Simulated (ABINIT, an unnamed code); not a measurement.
# Nd (Neodymium): heat capacity C_V against temperature, fitted and tested on a withheld row

This is not the structure that Nd takes at ambient pressure and room temperature; it is a model or a phase of other conditions.

System: Nd (Neodymium), 2 Nd in the cell, space group P6_3/mmc. Cell as run: a = 3.713, b = 3.713, c = 5.973 Å, angles 90.0, 90.0, 120.0°, 2 atoms.

Method: DFT PBE, scalar-relativistic, plane waves, PseudoDojo norm-conserving, 4f in core pseudopotentials (ABINIT 10.8.3). Settings shared by all rows: cutoff 22 Ha, 12×12×6 k-mesh, nonlocal form Legendre, Gaussian occupations, smearing width 0.01 Ha, 3×3×2 q-mesh, DOS mesh 14×14×8. The files freeze the 4f shell of Nd into the core, so its moment is left out. These are harmonic frequencies at zero temperature: anharmonic shifts and linewidths and thermal expansion are left out. Spin-orbit coupling is left out, which can matter for the heavy elements here. The 4f electrons are frozen in the core as for a trivalent ion, so their moments and any magnetic order are left out. Electron-phonon sums were run after this but are left out, since no second program bore their λ out within 30 %; a λ that a log prints is not taken as a result. The cutoff lies under the value recommended for these files.

Harmonic thermodynamic functions per atom, summed over the density of states scaled to three modes an atom; melting is ignored.

Computed values, one withheld:

```tsv
temperature (K)	heat capacity C_V (J/mol-atom/K)
0	0.00
50	18.19
100	22.93
200	24.42
300	24.71
400	24.81
500	24.86
600	24.88
700	24.90
800	24.91
900	24.92
1000	?
```

What heat capacity C_V should the row at temperature = 1000 K hold? Fit a suitable law to the other rows.

**Law.** At high temperature the harmonic heat capacity approaches 3R as C_V = 3R (1 − Θ²/20T² + b/T⁴), a parabola in 1/T², with Θ the second-moment Debye temperature. Only rows above 0.85 × 3R are used. In symbols, C_V = c0 + c1 w + c2 w², w = 10⁴/T², with heat capacity C_V in J/mol-atom/K.

**Fit.** Least squares on 9 rows gives c0 = 24.9431, c1 = -2.1187 and c2 = 0.10555.

```tsv
temperature (K)	w	computed	fit	computed − fit
100	1	22.93	22.930	0.000
200	0.25	24.42	24.420	0.000
300	0.11111	24.71	24.709	0.001
400	0.0625	24.81	24.811	-0.001
500	0.04	24.86	24.859	0.001
600	0.027778	24.88	24.884	-0.004
700	0.020408	24.90	24.900	0.000
800	0.015625	24.91	24.910	0.000
900	0.012346	24.92	24.917	0.003
```

The intercept, 24.94, stands against 3R = 24.94 J/(mol K). From the linear term, Θ = √(−20 × 10⁴ c1 / c0) = 130 K.

**Prediction.** At temperature = 1000 K, w = 0.01, so the law predicts 24.922 J/mol-atom/K. The computed value is 24.92 J/mol-atom/K, within one unit of its last digit of the prediction. The row lies beyond the fitted rows, so this is an extrapolation. The miss is of the size of the rounding of the printed values.

Measured cost of this study's runs, whether or not they are used above (ABINIT, PBE, Nd, 2 atoms, k-mesh 12×12×6, cutoff 22 Ha), on shared hosts:

| run | q-mesh | hardware | wall time |
| --- | --- | --- | --- |
| single point | – | 16 MPI ranks of Arm Neoverse V2 | 7.3 s |
| phonons by linear response | 3×3×2 | 16 MPI ranks of Arm Neoverse V2 | 12 min |
| phonon density of states | 3×3×2 | 1 thread of Arm Neoverse V2 | 0.55 s |

Each time is that of one step. Some steps read the files of earlier runs, which need not all be listed here.

[Host names and launcher messages were left out of these logs when they were recorded.]

[Logs are printed without paths, hosts, clocks, repeated set-up lines and the standing remarks that a program may print on its own settings, such as how far it seeks lower states.]

[Hosts, paths, dates, database ids (printed as entryN), source tags and the programs' standing remarks are cut or masked in the printed files.]
